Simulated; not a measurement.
**H_F (+1) in a 54-atom cell of LiF (Fm-3m)**

One charge state (+1) of a hydrogen on a lattice site in LiF (Fm-3m), run in a cell of 54 host atoms with 1 F taken out and 1 H put in.

Main program and level: unnamed code; plane-wave PAW DFT, PBEsol and HSE06; relaxation and single points of a defect supercell at fixed charge in a uniform background.

### 1. Starting point

The cell holds 54 atoms: 27 Li, 26 F and 1 H. Cell: a = 8.499 Å, b = 8.499 Å, c = 8.499 Å, α = 60.0°, β = 60.0°, γ = 60.0°. It derives from LiF (space group Fm-3m). Nearest the centre at fractional (0.500, 0.500, 0.500): H28 at 0.00 Å, Li47 at 2.00 Å, Li45 at 2.00 Å, Li51 at 2.00 Å, Li35 at 2.00 Å, Li33 at 2.00 Å, Li29 at 2.00 Å, F44 at 2.83 Å. The cell carries charge +1.

Coordinates:

```xyz
54
Lattice="0.0000 6.0099 6.0099 6.0099 0.0000 6.0099 6.0099 6.0099 0.0000" Properties=species:S:1:pos:R:3 pbc="T T T"
Li    0.0000    0.0000    0.0000
F     2.0033    2.0033    2.0033
Li    2.0033    2.0033    0.0000
F     4.0066    4.0066    2.0033
Li    4.0066    4.0066    0.0000
F     6.0099    6.0099    2.0033
Li    2.0033    0.0000    2.0033
F     4.0066    2.0033    4.0066
Li    4.0066    2.0033    2.0033
F     6.0099    4.0066    4.0066
Li    6.0099    4.0066    2.0033
F     8.0132    6.0099    4.0066
Li    4.0066    0.0000    4.0066
F     6.0099    2.0033    6.0099
Li    6.0099    2.0033    4.0066
F     8.0132    4.0066    6.0099
Li    8.0132    4.0066    4.0066
F    10.0165    6.0099    6.0099
Li    0.0000    2.0033    2.0033
F     2.0033    4.0066    4.0066
Li    2.0033    4.0066    2.0033
F     4.0066    6.0099    4.0066
Li    4.0066    6.0099    2.0033
F     6.0099    8.0132    4.0066
Li    2.0033    2.0033    4.0066
F     4.0066    4.0066    6.0099
Li    4.0066    4.0066    4.0066
H     6.0099    6.0099    6.0099
Li    6.0099    6.0099    4.0066
F     8.0132    8.0132    6.0099
Li    4.0066    2.0033    6.0099
F     6.0099    4.0066    8.0132
Li    6.0099    4.0066    6.0099
F     8.0132    6.0099    8.0132
Li    8.0132    6.0099    6.0099
F    10.0165    8.0132    8.0132
Li    0.0000    4.0066    4.0066
F     2.0033    6.0099    6.0099
Li    2.0033    6.0099    4.0066
F     4.0066    8.0132    6.0099
Li    4.0066    8.0132    4.0066
F     6.0099   10.0165    6.0099
Li    2.0033    4.0066    6.0099
F     4.0066    6.0099    8.0132
Li    4.0066    6.0099    6.0099
F     6.0099    8.0132    8.0132
Li    6.0099    8.0132    6.0099
F     8.0132   10.0165    8.0132
Li    4.0066    4.0066    8.0132
F     6.0099    6.0099   10.0165
Li    6.0099    6.0099    8.0132
F     8.0132    8.0132   10.0165
Li    8.0132    8.0132    8.0132
F    10.0165   10.0165   10.0165
```

Screening for the image-charge correction: ε∞ = 2.09, ε0 = 9.46, from a response run on this crystal (DFPT, PBEsol) at that run's own cell.

The cell's shortest repeat is 8.5 Å.

The run is spin-polarised, with the moment locked to 1 μB.

### 2. Relaxation, PBEsol

Each atom starts 0.05 Å or so off its site in a random direction: a symmetric start keeps its symmetry, and would miss off-centre moves and Jahn–Teller distortions. Forces are taken at one point at (¼, ¼, ¼). The cell holds 1 electron fewer than the neutral one, with a uniform background that keeps it neutral on the whole. The electron count is odd, so at least one spin is unpaired; this run locks the moment at 1 μB.

Input file qp1_M1.relax/input.yaml:

```yaml
crystal:
  lattice:
    - [0.0, 2.00329385, 2.00329385]
    - [2.00329385, 0.0, 2.00329385]
    - [2.00329385, 2.00329385, 0.0]
  atoms:
    - { symbol: Li, position: [0.0, 0.0, 0.0] }
    - { symbol: F, position: [0.5, 0.5, 0.5] }
  supercell: [3, 3, 3]
  defects: [{ substitution: { at: 27, symbol: H } }]
total_charge: 1
basis:
  ecutwfc: 420
  xc_grid: 2
hamiltonian:
  xc: pbesol
  pseudopotentials: { kind: paw, paw: { folder: soft_1 }, xc_functional: pbe }
kpoints:
  mp_grid: { grid: [1, 1, 1], shift: [0.25, 0.25, 0.25] }
magnetization:
  spin_polarized: true
  initial_magnetization: 1
  spin_locking: { lock_magnetization: hard }
scf:
  occupations: { method: fixed }
  max_iter: 80
output:
  forces: true
  charged_corrections:
    epsilon: 2.09
    static_epsilon: 9.46
    defect_position: [0.5, 0.5, 0.5]
relax:
  f_tol: 0.02
  max_steps: 60
  random_displacement: { amplitude: 0.05, seed: 3660 }
checkpoint:
  write: "../qp1_M1.relax.run"
  compress: false
  write_wavefunctions: true
  write_every: 100000
```

Started as:

```
$ dft run input.yaml --threads 4 --pin off --max-ram 14131MiB --backend cpu --events-out ev --progress --plain --runs-dir out
```

Numbers of over 12 decimals in the logs are rounded to 6 here.

Output:

```text
[... repeated set-up lines and file paths are left out, and long positions are rounded to six places ...]
Engine: dft, aarch64-unknown-linux-gnu
Pseudopotentials: kind: paw
Pseudopotential: Li, paw, valence charge 3, recommended cutoff 420 eV (normal), soft_1/Li.paw
Pseudopotential: F, paw, valence charge 7, recommended cutoff 420 eV (normal), soft_1/F.paw
Pseudopotential: H, paw, valence charge 1, recommended cutoff 420 eV (normal), soft_1/H.paw
Functional definition: PBEsol
  exchange = pbesol_x
  correlation = pbesol_c
Crystal: 54 atoms, lattice volume = 434.138 Å³
Basis set: ecut = 420 eV, 8441 PW (Γ), exchange–correlation on 120×120×120 points (8 copies of the dense FFT grid, shifted against one another)
Bands: 186, of which v1, the nominal top of the filled ones, is band 132 counted from 1 (131 counted from 0)
Symmetry: 1 space group operations
k-points: 1
Non-local potential: Li, projectors of the file, l = 0: 3, l = 1: 2, l = 2: 1
Non-local potential: F, projectors of the file, l = 0: 2, l = 1: 2, l = 2: 1
Non-local potential: H, projectors of the file, l = 0: 2, l = 1: 1
PAW form: soft (Blöchl's): semilocal exchange-correlation on the pseudo side does not see the compensation charge
PAW frozen core: F, regenerated for the run's functional, and the local potential with it (the file was generated under x = pbe(κ = 0.804, μ = 0.219515), c = pbe(β = 0.066725))
PAW one-centre angular grid: Li, 110 points (default); XC on 64 Gauss nodes
PAW one-centre angular grid: F, 110 points (default); XC on 64 Gauss nodes
PAW one-centre angular grid: H, 110 points (default); XC on 64 Gauss nodes
Initial density: superposition of atomic densities (chi_scale 0.1, normalization cell, long waves kept (reshape's long-wave potential 0.34 eV rms))
Starting moments: Σ|m| = 1 μB on 54 of 54 sites
Initial wavefunctions: pseudopotential atomic-orbital guess
Functional: x = pbesol(κ = 0.804, μ = 0.123457), c = pbesol(β = 0.046)
SCF iter   1: F=—  HF=-26389.445556 eV  |F-HF|=—  |Δ(HF+E_count)|=         —  Δρ=3.76e-2 (↑3.07e-2 ↓3.76e-2)  dr2=1.38e1  dr2_m=1.74e-1  M=1.000 μB ∫|m|=1.022 μB  β_m=0.30  ethr=3.10e-3  ⟨swp⟩=4.0  Hψ=1124  notcnv=0  defer=100
preconditioner: auto → Resta (q_TF=auto, 2.510 Å⁻¹)  ε∞=2.8  [insulator: Δε(μ)=0.042 eV  Ē_g=19.303 eV  n_scr=112 (ndim 8)  ℏωp=25.8 eV  f_vac=0.000  ε∞_Penn≈2.8]
spin=Collinear: Resta preconditioning applied to the charge; magnetization (m = ρ↑ − ρ↓) channel mixes plain (no charge-response kernel on spin).
SCF iter   2: F=—  HF=-26389.465906 eV  |F-HF|=—  |Δ(HF+E_count)|=   2.03e-2  Δρ=2.55e-2 (↑2.14e-2 ↓2.55e-2)  dr2=4.70e0  dr2_m=2.16e-1  M=1.000 μB ∫|m|=1.043 μB  β_m=0.42  ethr=3.10e-3  ⟨swp⟩=2.0  Hψ=396  notcnv=0  defer=101
SCF iter   3: F=—  HF=-26390.812513 eV  |F-HF|=—  |Δ(HF+E_count)|=    1.35e0  Δρ=1.58e-2 (↑1.36e-2 ↓1.58e-2)  dr2=1.92e0  dr2_m=1.07e-1  M=1.000 μB ∫|m|=1.040 μB  β_m=0.71  ethr=1.79e-3  ⟨swp⟩=2.0  Hψ=394  notcnv=0  defer=103
SCF iter   4: F=—  HF=-26391.566428 eV  |F-HF|=—  |Δ(HF+E_count)|=   7.54e-1  Δρ=7.85e-3 (↑6.47e-3 ↓7.85e-3)  dr2=5.11e-1  dr2_m=6.86e-3  M=1.000 μB ∫|m|=1.042 μB  β_m=0.59  ethr=7.29e-4  ⟨swp⟩=2.5  Hψ=444  notcnv=0  defer=102
SCF iter   5: F=—  HF=-26391.458851 eV  |F-HF|=—  |Δ(HF+E_count)|=   1.08e-1  Δρ=1.27e-3 (↑1.19e-3 ↓1.27e-3)  dr2=2.14e-2  dr2_m=8.06e-4  M=1.000 μB ∫|m|=1.043 μB  β_m=0.68  ethr=1.94e-4  ⟨swp⟩=2.0  Hψ=534  notcnv=0  defer=105
SCF iter   6: F=—  HF=-26391.466200 eV  |F-HF|=—  |Δ(HF+E_count)|=   7.35e-3  Δρ=8.05e-4 (↑6.49e-4 ↓8.05e-4)  dr2=6.96e-3  dr2_m=2.13e-4  M=1.000 μB ∫|m|=1.041 μB  β_m=0.65  ethr=8.12e-6  ⟨swp⟩=2.5  Hψ=528  notcnv=0  defer=105
SCF iter   7: F=—  HF=-26391.466926 eV  |F-HF|=—  |Δ(HF+E_count)|=   7.26e-4  Δρ=2.65e-4 (↑1.05e-4 ↓2.65e-4)  dr2=4.07e-4  dr2_m=6.35e-5  M=1.000 μB ∫|m|=1.041 μB  β_m=0.77  ethr=2.64e-6  ⟨swp⟩=2.0  Hψ=473  notcnv=0  defer=105
SCF iter   8: F=—  HF=-26391.466943 eV  |F-HF|=—  |Δ(HF+E_count)|=   1.63e-5  Δρ=1.12e-4 (↑6.03e-5 ↓1.12e-4)  dr2=1.01e-4  dr2_m=9.73e-6  M=1.000 μB ∫|m|=1.041 μB  β_m=0.77  ethr=1.55e-7  ⟨swp⟩=2.0  Hψ=454  notcnv=0  defer=105
SCF iter   9: F=—  HF=-26391.466928 eV  |F-HF|=—  |Δ(HF+E_count)|=   1.47e-5  Δρ=5.47e-5 (↑3.40e-5 ↓5.47e-5)  dr2=2.66e-5  dr2_m=1.80e-6  M=1.000 μB ∫|m|=1.041 μB  β_m=0.67  ethr=3.83e-8  ⟨swp⟩=2.0  Hψ=477  notcnv=0  defer=105
SCF iter  10: F=-26391.466920 eV  HF=-26391.466920 eV  |F-HF|=1.82e-7  |Δ(HF+E_count)|=   8.07e-6  Δρ=1.12e-5 (↑1.12e-5 ↓1.02e-5)  dr2=1.28e-6  dr2_m=2.47e-8  M=1.000 μB ∫|m|=1.041 μB  ethr=3.80e-9  ⟨swp⟩=3.0  Hψ=800  notcnv=0
SCF 1 converged in 10 iterations: F = -26391.466920 eV  dr2 = 1.28e-6
  greatest PAW one-centre occupation: 1.000 electrons in one spin orbital (limit 2), on the Li atom at site 12 (counted from 0), in its partial waves of l = 0
relax step   1: F+E_penalty+E_count = -26391.46692023 eV  Δ(F+E_penalty+E_count) = +0.000e0 eV  max|allowed force component| = 1.462e0 eV/Å  Δτ_max = 0.0000 Å  (10 SCF iters, dr2 threshold 1.00e-5 eV, accepted)
[... the SCF cycles and remarks between the steps are left out from here to the last step ...]
relax step   2: F+E_penalty+E_count = -26392.41374888 eV  Δ(F+E_penalty+E_count) = -9.468e-1 eV  max|allowed force component| = 7.253e-1 eV/Å  Δτ_max = 0.1349 Å  (6 SCF iters, dr2 threshold 1.00e-4 eV, accepted)
relax step   3: F+E_penalty+E_count = -26392.74123388 eV  Δ(F+E_penalty+E_count) = -3.275e-1 eV  max|allowed force component| = 1.160e-1 eV/Å  Δτ_max = 0.1154 Å  (6 SCF iters, dr2 threshold 3.29e-5 eV, accepted)
relax step   4: F+E_penalty+E_count = -26392.75006671 eV  Δ(F+E_penalty+E_count) = -8.833e-3 eV  max|allowed force component| = 5.818e-3 eV/Å  Δτ_max = 0.0169 Å  (5 SCF iters, dr2 threshold 8.41e-7 eV, accepted)
iter 1 solved again at ethr=1.75e-10 eV; its pass at ethr=3.10e-3 eV (dr2=4.61e-7 eV) is discarded
SCF iter   1: F=—  HF=-26392.750067 eV  |F-HF|=—  |Δ(HF+E_count)|=         —  Δρ=6.28e-6 (↑6.11e-6 ↓6.28e-6)  dr2=4.62e-7  dr2_m=1.56e-9  M=1.000 μB ∫|m|=1.030 μB  β_m=0.30  ethr=1.75e-10  ⟨swp⟩=1.0  Hψ=912  notcnv=0  defer=96
SCF iter   2: F=—  HF=-26392.750067 eV  |F-HF|=—  |Δ(HF+E_count)|=   5.05e-8  Δρ=4.10e-6 (↑3.95e-6 ↓4.10e-6)  dr2=2.31e-7  dr2_m=1.03e-9  M=1.000 μB ∫|m|=1.030 μB  β_m=0.57  ethr=1.75e-10  ⟨swp⟩=1.0  Hψ=276  notcnv=0  defer=96
SCF iter   3: F=-26392.750067 eV  HF=-26392.750067 eV  |F-HF|=4.34e-9  |Δ(HF+E_count)|=   1.05e-7  Δρ=1.36e-6 (↑1.36e-6 ↓1.36e-6)  dr2=3.57e-8  dr2_m=1.73e-10  M=1.000 μB ∫|m|=1.030 μB  ethr=3.80e-11  ⟨swp⟩=1.5  Hψ=886  notcnv=0
SCF 5 converged in 3 iterations: F = -26392.750067 eV  dr2 = 3.57e-8
relax step   5: F+E_penalty+E_count = -26392.75006683 eV  Δ(F+E_penalty+E_count) = -1.207e-7 eV  max|allowed force component| = 5.800e-3 eV/Å  Δτ_max = 0.0000 Å  (3 SCF iters, accepted)
NSCF: frozen V_eff on 1 k-points
the band table was solved once a step of the walk had ended and its energy, with any forces and stress, was formed, with the checks that follow a solve (1810 applications of the Hamiltonian). They found nothing against the state; [...]
SCF converged after 3 iterations
Magnetization: 1.0000 μB (132.0000 up, 131.0000 down)
Absolute magnetization: 1.0286 μB (∫|ρ↑−ρ↓|, with the PAW one-centre terms)
Spin contamination: 0.0013 ħ² per cell (⟨S²⟩ above its minimum at these occupations)
Per-site moments (μB) at R_I (Å): [(1.9013079158800922e-5, 0.814402), (-1.2311558837997228e-5, 0.824561), (0.000254354, 0.824764), [... 51 left out ...]
Free energy (F): -26392.750067 eV
Harris-Foulkes:  -26392.750067 eV  (|F-HF|=4.34e-9)
Internal energy: -26392.750067 eV  (E = F + TS)
E sigma→0 (E₀):  -26392.750067 eV
Fermi energy:    0.868808 (↑ 0.863563, ↓ 0.868808) eV
--- Per-component energies (eV) ---
  E_band       = -3126.442182
  E_kinetic    = 5627.715555
  E_local      = -17435.566258  (includes V_loc(G=0)·N_el)
  E_nonlocal   = 1751.658647
  E_hartree    = 6082.868300
  E_xc         = -2241.928688
  E_vxc        = -2896.294273  (∫ρ·V_xc dr)
  E_paw        = -5765.655123  (= ΣΔE_a)
  E_vpaw       = -2339.716610  (= ΣTr[D̂ρ^β])
  E_aug_tail   = 0.025161  (compensation charges beyond the density's cutoff)
  E_ewald      = -14412.971170
  E_core_change = 1.103509  (= ΣΔE_core)
  E_smearing   = -0.000000  (= −TS)
  E_closure    = -0.000000  (closes the sum)
  E_deformation_potential = 15.646031  (in the stress; not in F)
  Σ components = -26392.750067   (vs F -26392.750067, Δ=0.00e0)
--- Forces (eV/Å), atoms counted from 1 ---
  atom   1  Li    -0.00056972     0.00049277    -0.00027663
  atom   2  F     -0.00106341     0.00053512     0.00151702
  [... 7 atoms left out ...]
  atom  10  F     -0.00007220     0.00131496     0.00188017
  [... 13 atoms left out ...]
  atom  24  F      0.00030661    -0.00228086    -0.00112543
  [... 1 atom left out ...]
  atom  26  F      0.00090560     0.00197799    -0.00141154
  [... 1 atom left out ...]
  atom  28  H     -0.00118715     0.00112175     0.00117837
  atom  29  Li    -0.00031717     0.00125001    -0.00273527
  [... 3 atoms left out ...]
  atom  33  Li    -0.00114771    -0.00148445     0.00273447
  [... 1 atom left out ...]
  atom  35  Li     0.00451629     0.00002736    -0.00044370
  [... 9 atoms left out ...]
  atom  45  Li    -0.00212432     0.00165939     0.00225634
  [... 1 atom left out ...]
  atom  47  Li    -0.00054822     0.00236055    -0.00011569
  [... 3 atoms left out ...]
  atom  51  Li    -0.00302587    -0.00163076     0.00349920
  [... 3 atoms left out ...]
  max |Σ_I F_I| component: 2.10e-5 eV/Å
--- Charged-cell corrections in eV (Makov–Payne, q = +1.000 e, ε = 9.460) ---
  F (periodic)     = -26392.750067  (uncorrected; the corrections below are reported, never added to it)
  E_corr1          = +0.290309  (monopole, q²α_M/2εL)
  F Makov-Payne    = -26392.459757  (F + E_corr1; no measured alignment; for a localised charge, not one spread in a band: unchecked)
  no potential alignment in this run, which stands beside a crystal: run the host's input off dft write-host-input, and read the two finished runs by dft place-levels (neither reads a slab, a wire or a sheet, whose cell leaves a vacuum)
--- Band table (eV) ---
  k-point 0 ↑: bands = ["-39.3406", "-39.3302", "-39.3282", "-39.3274", [... 178 left out ...] "18.3253", "18.3267", "18.3924", "18.3938"]
  k-point 0 ↓: bands = ["-39.3388", "-39.3284", "-39.3265", "-39.3257", [... 178 left out ...] "18.4099", "18.4109", "18.5410", "18.5430"]
--- Relaxed structure (5 steps of the walk, 5 accepted, 0 SCFs on fresh bases) ---
  F+E_penalty+E_count = -26392.75006683 eV   max|allowed force component| = 5.800e-3 eV/Å
  atoms:
    - { symbol: Li, position: [-0.000395, 7.664766029600022e-6, 0.000921] }
    - { symbol: F, position: [0.165941, 0.166370, 0.167277] }
    [... 7 atoms left out ...]
    - { symbol: F, position: [0.172483, 0.499967, 0.500945] }
    [... 13 atoms left out ...]
    - { symbol: F, position: [0.499673, 0.172791, 0.828136] }
    [... 1 atom left out ...]
    - { symbol: F, position: [0.499539, 0.500026, 0.173840] }
    [... 1 atom left out ...]
    - { symbol: H, position: [0.499174, 0.500138, 0.501077] }
    - { symbol: Li, position: [0.316144, 0.316561, 0.684365] }
    [... 3 atoms left out ...]
    - { symbol: Li, position: [0.316012, 0.683479, 0.317540] }
    [... 1 atom left out ...]
    - { symbol: Li, position: [0.316215, 0.683486, 0.684376] }
    [... 9 atoms left out ...]
    - { symbol: Li, position: [0.682991, 0.316570, 0.317444] }
    [... 1 atom left out ...]
    - { symbol: Li, position: [0.683158, 0.316533, 0.684337] }
    [... 3 atoms left out ...]
    - { symbol: Li, position: [0.682997, 0.683479, 0.317626] }
    [... 3 atoms left out ...]
```

The job ended after 34 s (4 threads of Arm Neoverse V1, shared host; peak memory 1.2 GiB).

Step by step:

| step | energy less that of the first step (eV) | largest force component (eV/Å) |
| --- | --- | --- |
| 1 | 0.0000 | 1.4622 |
| 2 | -0.9468 | 0.7253 |
| 3 | -1.2743 | 0.1160 |
| 4 | -1.2831 | 0.0058 |
| 5 | -1.2831 | 0.0058 |

The atoms that moved most (Å, from the sites as typed, ahead of the random displacement, the mean shift of all atoms taken out):

```
atom      dx      dy      dz  length
Li33   0.000  -0.202  -0.001   0.202
Li47   0.000   0.202   0.000   0.202
Li45  -0.202  -0.001   0.000   0.202
Li35   0.202   0.000   0.001   0.202
Li29   0.000   0.000  -0.202   0.202
Li51   0.001   0.001   0.201   0.201
 F46   0.000  -0.038  -0.038   0.054
 F26   0.038   0.037   0.000   0.053
```

The largest force component ends at 0.0058 eV/Å, within the tolerance of 0.02 eV/Å. The energy fell by 1.28 eV, counted from the randomly displaced start.

Neighbours of H28 at the end:

```
atom  distance (Å)
Li29         2.203
Li35         2.204
Li33         2.204
Li51         2.207
Li45         2.207
Li47         2.207
 F10         2.778
 F12         2.779
 F16         2.779
 F26         2.780
 F30         2.781
 F22         2.781
 F24         2.781
 F34         2.781
 F32         2.781
 F46         2.782
```

(Continued in part 2 of 3.)

[Logs are printed without paths, hosts, clocks, repeated set-up lines and the standing remarks that a program may print on its own settings, such as how far it seeks lower states.]

[Hosts, paths, dates, database ids (printed as entryN), source tags and the programs' standing remarks are cut or masked in the printed files.]

[A defect's name tells the site on which it was built; relaxed atoms can leave that site.]

[For some hosts the program warned that the k-mesh of the response run may be too coarse for force constants and the static dielectric constant; such warnings are not shown here.]
